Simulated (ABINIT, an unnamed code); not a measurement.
## KSc2F7 (Cmmm): G0W0 on several meshes in ABINIT

How does the mesh move the gap of KSc2F7 (Cmmm)?

Main program and level: ABINIT 10.8.3; PBEsol and many-body steps on it, plane waves.

## 1. The structure

It takes space group Cmmm (No. 65, orthorhombic). The conventional cell has a = 6.544 Å, b = 10.590 Å, c = 4.048 Å, α = 90.00°, β = 90.00°, γ = 90.00°. Nearest to K lie 10 F at 2.82 to 3.14 Å. Nearest to Sc lie 7 F at 2.03 to 2.12 Å. F has 2 Sc at 2.03 Å and 1 K at 3.14 Å nearest. F has 2 Sc at 2.10 to 2.12 Å and 2 K at 2.82 Å nearest. Nearest to F lie 2 Sc at 2.05 Å. Farther neighbours and most contacts between anions are not listed.

The cell and positions are those that the Materials Project relaxed with its own functionals (PBE, PBE+U or r2SCAN), kept fixed.

## 2. Empty states on the mesh, 2×2×4 mesh, 392 bands

This step: ABINIT 10.8.3; DFT, PBEsol, plane waves, norm-conserving pseudopotentials.

The sums over transitions need many empty states on a uniform mesh; this step solves for them.

The input, run.abi:

```
acell 3*1.0 Angstrom
rprim 
  3.272067975100 -5.294810533200 0.000000000000
  3.272067975100 5.294810533200 0.000000000000
  0.000000000000 0.000000000000 4.048344840000
ntypat 3
znucl 19 21 9
natom 10
typat 1 2 2 3 3 3 3 3 3 3
xred 
  0.000000000000 0.000000000000 0.000000000000
  0.306578570000 0.693421430000 0.500000000000
  0.693421430000 0.306578570000 0.500000000000
  0.296803150000 0.703196850000 0.000000000000
  0.703196850000 0.296803150000 0.000000000000
  0.333230630000 0.045284620000 0.500000000000
  0.666769370000 0.954715380000 0.500000000000
  0.045284620000 0.333230630000 0.500000000000
  0.954715380000 0.666769370000 0.500000000000
  0.500000000000 0.500000000000 0.500000000000
pp_dirpath "pseudos"
pseudos "K.upf, Sc.upf, F.upf"
ecut 36
ngkpt 2 2 4
nshiftk 1
shiftk 0 0 0
kptopt 1
chksymbreak 0
iscf -2
irdden 1
istwfk *1
nband 392
nbdbuf 34
tolwfr 1e-09
nstep 60
prtvol 0
indata_prefix "in"
outdata_prefix "out"
tmpdata_prefix "tmp"
```

Launch:

```sh
> OMP_NUM_THREADS=1 mpirun -n 4 abinit run.abi > log
```

Numbers of over 12 decimals in the logs are rounded to 6 here.

What it wrote:

```text
.Version 10.8.3 of ABINIT. v10.8.2 released Aug 2026.

 Symmetries : space group Cm m m (# 65); Bravais oC (1-face-center ortho.)
[... echo of the input left out ...]
== DATASET  1 ==================================================================
-   mpi_nproc: 4, omp_nthreads: 1 (-1 if OMP is not activated)

--- !DatasetInfo
iteration_state: {dtset: 1, }
dimensions: {natom: 10, nkpt: 9, mband: 392, nsppol: 1, nspinor: 1, nspden: 1, mpw: 9820, }
cutoff_energies: {ecut:  36.0, pawecutdg:  -1.0, }
[...]
3.66718    3.67459    3.68208    3.68391    3.69178    3.70275    3.71090    3.71373
   3.71670    3.71953    3.72342    3.72498    3.73156    3.73683    3.74295    3.74933
 prteigrs : prtvol=0 or 1, do not print more k-points.

== END DATASET(S) ==============================================================
================================================================================

 -outvars: echo values of variables after computation  --------
            nband         392
             nkpt           9
          spgroup          65
 [... the other variables as echoed above ...]

 Calculation completed.
```

It took 14 min on 4 MPI ranks of Arm Neoverse V1, shared host; peak memory 0.95 GiB.

Numbers from this step:

| Quantity | Value |
| --- | --- |
| gap | 5.867 eV |
| k of the valence top | 0, 0, 0 |
| k of the conduction bottom | 0.5, 0.5, 0 |
| least direct gap | 5.892 eV |
| k points computed | 9 |
| lowest point of the top converged band, above the valence top | 95.3966 eV |

On this mesh the gap is 5.867 eV.

The density comes from a self-consistent run that is not shown.

## 3. Screening, 2×2×4 mesh, 169 bands, screening to 141.5 eV

The RPA dielectric matrix is built and inverted for each q.

This step: RPA screening on PBEsol, plane waves, norm-conserving pseudopotentials.

Changes to run.abi since step 2:

```diff
@@ -28,10 +28,11 @@
 chksymbreak 0
-iscf -2
-irdden 1
 istwfk *1
-nband 392
-nbdbuf 34
-tolwfr 1e-09
-nstep 60
-prtvol 0
+occopt 1
+irdwfk 1
+optdriver 3
+nband 169
+ecuteps 5.2
+inclvkb 2
+awtr 1
+symchi 1
 indata_prefix "in"
```

What it wrote:

```text
.Version 10.8.3 of ABINIT. v10.8.2 released Aug 2026.

 Symmetries : space group Cm m m (# 65); Bravais oC (1-face-center ortho.)
[... echo of the input left out ...]
== DATASET  1 ==================================================================
-   mpi_nproc: 4, omp_nthreads: 1 (-1 if OMP is not activated)

--- !DatasetInfo
iteration_state: {dtset: 1, }
dimensions: {natom: 10, nkpt: 9, mband: 169, nsppol: 1, nspinor: 1, nspden: 1, mpw: 9820, }
cutoff_energies: {ecut:  36.0, pawecutdg:  -1.0, }
electrons: {nelect:   8.00000000E+01, charge:   0.00000000E+00, occopt:   1.00000000E+00, tsmear:   1.00000000E-02, }

 SCREENING: Calculation of the susceptibility and dielectric matrices

 Based on a program developped by R.W. Godby, V. Olevano, G. Onida, and L. Reining.
 Incorporated in ABINIT by V. Olevano, G.-M. Rignanese, and M. Torrent.
.Using double precision arithmetic ; gwpc =  8

[... cell and pseudopotentials left out ...]
--------------------------------------------------------------------------------

 ==== K-mesh for the wavefunctions ====
 Number of points in the irreducible wedge :     9
[... list of points left out ...]
 Together with  8 symmetry operations and time-reversal symmetry
 yields    16 points in the full Brillouin Zone.

 ==== Q-mesh for the screening function ====
 Number of points in the irreducible wedge :     9
[... list of points left out ...]
 Together with  8 symmetry operations and time-reversal symmetry
 yields    16 points in the full Brillouin Zone.

 setmesh: FFT mesh size selected  =    40x   40x   30
          total number of points  =        48000

 vcoul_init : cutoff-mode = AUXILIARY_FUNCTION
 q-points for optical limit:   1
     1)      0.000010    0.000020    0.000030

- screening: taking advantage of time-reversal symmetry
- Maximum band index for partially occupied states nbvw = 40
- Remaining bands to be divided among processors   nbcw = 129
- Number of bands treated by each node ~32

 Number of electrons calculated from density =   80.0000; Expected =   80.0000
 average of density, n =  0.084511
 r_s =    1.4136
 omega_plasma =   28.0422 [eV]

 calculating chi0 at frequencies [eV] :
  1    0.000000E+00    0.000000E+00
  2    0.000000E+00    2.804221E+01

--------------------------------------------------------------------------------
  q-point number  1        q = ( 0.000000, 0.000000, 0.000000) [r.l.u.]
--------------------------------------------------------------------------------
[... chi0 elements left out ...]
 For q-point:  0.000010 0.000020 0.000030
  dielectric constant =   2.3165
  dielectric constant without local fields =   2.4839

  Average fulfillment of the sum rule on Im[epsilon] for q-point    1 :     45.79  [%]
[... wings left out ...]
  q-point number  2        q = ( 0.500000, 0.000000, 0.000000) [r.l.u.]
--------------------------------------------------------------------------------
[... chi0 elements left out ...]
  Average fulfillment of the sum rule on Im[epsilon] for q-point    2 :     51.85  [%]

 [... 7 further q-points ...]
```

It took 5.1 min on 4 MPI ranks; peak memory 3 GiB; 20 min of CPU time.

This step gave:

```
ε∞ with local fields, on this mesh, along the program's q direction : 2.317
the same without local fields                                       : 2.484
plasma frequency                                                    : 28.04 eV
plane waves in the screening matrix                                 : 531
```

Local fields lower ε∞ by 7 %. On a Γ-centred mesh this coarse the value itself is usually too large, while a short band sum pulls it down.

## 4. 2×2×4

The self-energy is evaluated for the states that the input lists, and the levels follow from it, in one-shot runs by the linearised quasiparticle equation.

This step: G0W0 on PBEsol, plane waves, norm-conserving pseudopotentials.

Changes to run.abi since step 3:

```diff
@@ -31,8 +31,17 @@
 irdwfk 1
-optdriver 3
+optdriver 4
 nband 169
+gwcalctyp 0
+ecutsigx 36
+symsigma 1
+nkptgw 2
+kptgw 
+  0.0000000000 0.0000000000 0.0000000000
+  0.5000000000 0.5000000000 0.0000000000
+bdgw 
+  39 42
+  39 42
 ecuteps 5.2
-inclvkb 2
-awtr 1
-symchi 1
+irdscr 1
+ppmodel 1
 indata_prefix "in"
```

What it wrote:

```text
.Version 10.8.3 of ABINIT. v10.8.2 released Aug 2026.

 Symmetries : space group Cm m m (# 65); Bravais oC (1-face-center ortho.)
[... echo of the input left out ...]
== DATASET  1 ==================================================================
-   mpi_nproc: 4, omp_nthreads: 1 (-1 if OMP is not activated)

--- !DatasetInfo
iteration_state: {dtset: 1, }
dimensions: {natom: 10, nkpt: 9, mband: 169, nsppol: 1, nspinor: 1, nspden: 1, mpw: 9820, }
cutoff_energies: {ecut:  36.0, pawecutdg:  -1.0, }
electrons: {nelect:   8.00000000E+01, charge:   0.00000000E+00, occopt:   1.00000000E+00, tsmear:   1.00000000E-02, }

 SIGMA: Calculation of the GW corrections

 Based on a program developped by R.W. Godby, V. Olevano, G. Onida, and L. Reining.
 Incorporated in ABINIT by V. Olevano, G.-M. Rignanese, and M. Torrent.
.Using double precision arithmetic ; gwpc =  8

[... cell and pseudopotentials left out ...]
--------------------------------------------------------------------------------

 ==== K-mesh for the wavefunctions ====
 Number of points in the irreducible wedge :     9
[... list of points left out ...]
 Together with  8 symmetry operations and time-reversal symmetry
 yields    16 points in the full Brillouin Zone.

 ==== Q-mesh for screening function ====
 Number of points in the irreducible wedge :     9
[... list of points left out ...]
 Together with  8 symmetry operations and time-reversal symmetry
 yields    16 points in the full Brillouin Zone.

 vcoul_init : cutoff-mode = AUXILIARY_FUNCTION
 q-points for optical limit:   1
     1)      0.000010    0.000020    0.000030
 setmesh: FFT mesh size selected  =    60x   60x   45
          total number of points  =       162000

 Number of electrons calculated from density =   80.0000; Expected =   80.0000
 average of density, n =  0.084511
 r_s =    1.4136
 omega_plasma =   28.0422 [eV]

 === KS Band Gaps ===
  >>>> For spin  1
   Minimum direct gap =   5.8924 [eV], located at k-point      :   0.5000  0.5000  0.0000
   Fundamental gap    =   5.8668 [eV], Top of valence bands at :   0.0000  0.0000  0.0000
                                       Bottom of conduction at :   0.5000  0.5000  0.0000
 SIGMA fundamental parameters:
 PLASMON POLE MODEL  1
 number of plane-waves for SigmaX                 9727
 number of plane-waves for SigmaC and W            531
 number of plane-waves for wavefunctions          9727
 number of bands                                   169
 number of independent spin polarizations            1
 number of spinorial components                      1
 number of k-points in IBZ                           9
 number of q-points in IBZ                           9
 number of symmetry operations                       8
 number of k-points in BZ                           16
 number of q-points in BZ                           16
 number of frequencies for dSigma/dE                 9
 frequency step for dSigma/dE [eV]                0.25
 number of omega for Sigma on real axis              0
 max omega for Sigma on real axis  [eV]           0.00
 zcut for avoiding poles [eV]                     0.10

 EPSILON^-1 parameters (SCR file):
 dimension of the eps^-1 matrix on file            531
 dimension of the eps^-1 matrix used               531
 number of plane-waves for wavefunctions          9727
 number of bands                                   169
 number of q-points in IBZ                           9
 number of frequencies                               2
 number of real frequencies                          1
 number of imag frequencies                          1

 matrix elements of self-energy operator (all in [eV])

 Perturbative Calculation

--- !SelfEnergy_ee
iteration_state: {dtset: 1, }
kpoint     : [   0.000,    0.000,    0.000, ]
spin       : 1
KS_gap     :    6.111
QP_gap     :   11.088
Delta_QP_KS:    4.976
data: !SigmaeeData |
     Band     E0 <VxcDFT>   SigX SigC(E0)      Z dSigC/dE  Sig(E)    E-E0       E
       39   0.120 -22.925 -30.393   5.488   0.805  -0.242 -24.519  -1.594  -1.475
       40   0.209 -23.048 -30.401   5.432   0.804  -0.244 -24.593  -1.545  -1.336
       41   6.320 -17.961  -9.492  -4.347   0.833  -0.201 -14.529   3.432   9.752
       42   6.443 -18.346 -10.054  -4.199   0.830  -0.204 -14.948   3.398   9.841

--- !SelfEnergy_ee
iteration_state: {dtset: 1, }
kpoint     : [   0.500,    0.500,    0.000, ]
spin       : 1
KS_gap     :    5.892
QP_gap     :   10.793
Delta_QP_KS:    4.900
data: !SigmaeeData |
     Band     E0 <VxcDFT>   SigX SigC(E0)      Z dSigC/dE  Sig(E)    E-E0       E
       39   0.162 -22.893 -30.275   5.444   0.805  -0.242 -24.454  -1.561  -1.400
       40   0.183 -22.816 -30.341   5.549   0.802  -0.246 -24.401  -1.585  -1.401
       41   6.076 -17.530  -9.351  -4.216   0.837  -0.195 -14.215   3.316   9.391
       42   6.337 -18.004  -9.503  -4.363   0.832  -0.202 -14.560   3.443   9.781

== END DATASET(S) ==============================================================
================================================================================

 -outvars: echo values of variables after computation  --------
           etotal      0.0000000000E+00
            nband         169
             nkpt           9
          spgroup          65
 [... the other variables as echoed above ...]

 Calculation completed.
```

It took 47 s on 4 MPI ranks; peak memory 2.3 GiB.

This step gave:

```
G0W0 gap on the points computed              : 10.73 eV
starting gap on the mesh                     : 5.867 eV
k of the valence top                         : 0, 0, 0
k of the conduction bottom                   : 0.5, 0.5, 0
Z at the valence top                         : 0.804
Z at the conduction bottom                   : 0.837
least direct G0W0 gap on the computed points : 10.79 eV
```

The gap on the mesh goes from 5.87 eV to 10.73 eV, a correction of +4.86 eV.

## 5. Empty states on the mesh, 2×2×2 mesh, 185 bands

This step: DFT, PBEsol, plane waves, norm-conserving pseudopotentials.

Changes to run.abi since step 4:

```diff
@@ -23,3 +23,3 @@
 ecut 36
-ngkpt 2 2 4
+ngkpt 2 2 2
 nshiftk 1
@@ -28,20 +28,10 @@
 chksymbreak 0
+iscf -2
+irdden 1
 istwfk *1
-occopt 1
-irdwfk 1
-optdriver 4
-nband 169
-gwcalctyp 0
-ecutsigx 36
-symsigma 1
-nkptgw 2
-kptgw 
-  0.0000000000 0.0000000000 0.0000000000
-  0.5000000000 0.5000000000 0.0000000000
-bdgw 
-  39 42
-  39 42
-ecuteps 5.2
-irdscr 1
-ppmodel 1
+nband 185
+nbdbuf 16
+tolwfr 1e-09
+nstep 60
+prtvol 0
 indata_prefix "in"
```

What it wrote:

```text
.Version 10.8.3 of ABINIT. v10.8.2 released Aug 2026.

 Symmetries : space group Cm m m (# 65); Bravais oC (1-face-center ortho.)
[... echo of the input left out ...]
== DATASET  1 ==================================================================
-   mpi_nproc: 4, omp_nthreads: 1 (-1 if OMP is not activated)

--- !DatasetInfo
iteration_state: {dtset: 1, }
dimensions: {natom: 10, nkpt: 6, mband: 185, nsppol: 1, nspinor: 1, nspden: 1, mpw: 9820, }
cutoff_energies: {ecut:  36.0, pawecutdg:  -1.0, }
[...]
1.90609    1.91292    1.92752    1.93641    1.93748    1.94729    1.95493    1.95755
   1.97857    2.01976    2.01996    2.02126    2.02673    2.02833    2.03345    2.06596
   2.08096
 prteigrs : prtvol=0 or 1, do not print more k-points.

== END DATASET(S) ==============================================================
================================================================================

 -outvars: echo values of variables after computation  --------
            nband         185
             nkpt           6
          spgroup          65
 [... the other variables as echoed above ...]

 Calculation completed.
```

Elapsed: 2.7 min, on 4 MPI ranks; peak memory 0.54 GiB; 10 min of CPU time.

Numbers from this step:

| Quantity | Value |
| --- | --- |
| gap | 5.867 eV |
| k of the valence top | 0, 0, 0 |
| k of the conduction bottom | 0.5, 0.5, 0 |
| least direct gap | 5.892 eV |
| k points computed | 6 |
| lowest point of the top converged band, above the valence top | 51.6584 eV |

On this mesh the gap is 5.867 eV.

## 6. Screening, 2×2×2 mesh, 169 bands, screening to 141.5 eV

This step: RPA screening on PBEsol, plane waves, norm-conserving pseudopotentials.

Changes to run.abi since step 5:

```diff
@@ -28,10 +28,11 @@
 chksymbreak 0
-iscf -2
-irdden 1
 istwfk *1
-nband 185
-nbdbuf 16
-tolwfr 1e-09
-nstep 60
-prtvol 0
+occopt 1
+irdwfk 1
+optdriver 3
+nband 169
+ecuteps 5.2
+inclvkb 2
+awtr 1
+symchi 1
 indata_prefix "in"
```

What it wrote:

```text
.Version 10.8.3 of ABINIT. v10.8.2 released Aug 2026.

 Symmetries : space group Cm m m (# 65); Bravais oC (1-face-center ortho.)
[... echo of the input left out ...]
== DATASET  1 ==================================================================
-   mpi_nproc: 4, omp_nthreads: 1 (-1 if OMP is not activated)

--- !DatasetInfo
iteration_state: {dtset: 1, }
dimensions: {natom: 10, nkpt: 6, mband: 169, nsppol: 1, nspinor: 1, nspden: 1, mpw: 9820, }
cutoff_energies: {ecut:  36.0, pawecutdg:  -1.0, }
electrons: {nelect:   8.00000000E+01, charge:   0.00000000E+00, occopt:   1.00000000E+00, tsmear:   1.00000000E-02, }

 SCREENING: Calculation of the susceptibility and dielectric matrices

 Based on a program developped by R.W. Godby, V. Olevano, G. Onida, and L. Reining.
 Incorporated in ABINIT by V. Olevano, G.-M. Rignanese, and M. Torrent.
.Using double precision arithmetic ; gwpc =  8

[... cell and pseudopotentials left out ...]
--------------------------------------------------------------------------------

 ==== K-mesh for the wavefunctions ====
 Number of points in the irreducible wedge :     6
[... list of points left out ...]
 Together with  8 symmetry operations and time-reversal symmetry
 yields     8 points in the full Brillouin Zone.

 ==== Q-mesh for the screening function ====
 Number of points in the irreducible wedge :     6
[... list of points left out ...]
 Together with  8 symmetry operations and time-reversal symmetry
 yields     8 points in the full Brillouin Zone.

 setmesh: FFT mesh size selected  =    40x   40x   30
          total number of points  =        48000

 vcoul_init : cutoff-mode = AUXILIARY_FUNCTION
 q-points for optical limit:   1
     1)      0.000010    0.000020    0.000030

- screening: taking advantage of time-reversal symmetry
- Maximum band index for partially occupied states nbvw = 40
- Remaining bands to be divided among processors   nbcw = 129
- Number of bands treated by each node ~32

 Number of electrons calculated from density =   80.0000; Expected =   80.0000
 average of density, n =  0.084511
 r_s =    1.4136
 omega_plasma =   28.0422 [eV]

 calculating chi0 at frequencies [eV] :
  1    0.000000E+00    0.000000E+00
  2    0.000000E+00    2.804221E+01

--------------------------------------------------------------------------------
  q-point number  1        q = ( 0.000000, 0.000000, 0.000000) [r.l.u.]
--------------------------------------------------------------------------------
[... chi0 elements left out ...]
 For q-point:  0.000010 0.000020 0.000030
  dielectric constant =   2.4091
  dielectric constant without local fields =   2.5799

  Average fulfillment of the sum rule on Im[epsilon] for q-point    1 :     45.72  [%]
[... wings left out ...]
  q-point number  2        q = ( 0.500000, 0.000000, 0.000000) [r.l.u.]
--------------------------------------------------------------------------------
[... chi0 elements left out ...]
  Average fulfillment of the sum rule on Im[epsilon] for q-point    2 :     51.80  [%]

 [... 4 further q-points ...]
```

Elapsed: 2.7 min, on 4 MPI ranks; peak memory 2.2 GiB.

This step gave:

| Quantity | Value |
| --- | --- |
| ε∞ with local fields, on this mesh, along the program's q direction | 2.409 |
| the same without local fields | 2.580 |
| plasma frequency | 28.04 eV |
| plane waves in the screening matrix | 531 |

(Part 1 of 2 ends here.)

[Paths, hosts, dates, memory and timing lines, banners, echoed tables and standing remarks are left out of the program output.]

[Logs are printed without paths, hosts, clocks, repeated set-up lines and the standing remarks that a program may print on its own settings, such as how far it seeks lower states.]

[Runs of the session that timed out or met a known fault of the program may be left out.]

[Hosts, paths, dates, database ids (printed as entryN), source tags and the programs' standing remarks are cut or masked in the printed files.]

[G0W0 gaps are taken among the corrected bands and points alone; a level outside them can change the order at an edge.]

[Where the unnamed code stands beside ABINIT at settings called matched, ABINIT's density can come from a denser mesh and the files from another edition; pairs whose starting gaps differed by over 0.03 eV were left out, so agreement reads better than it is.]
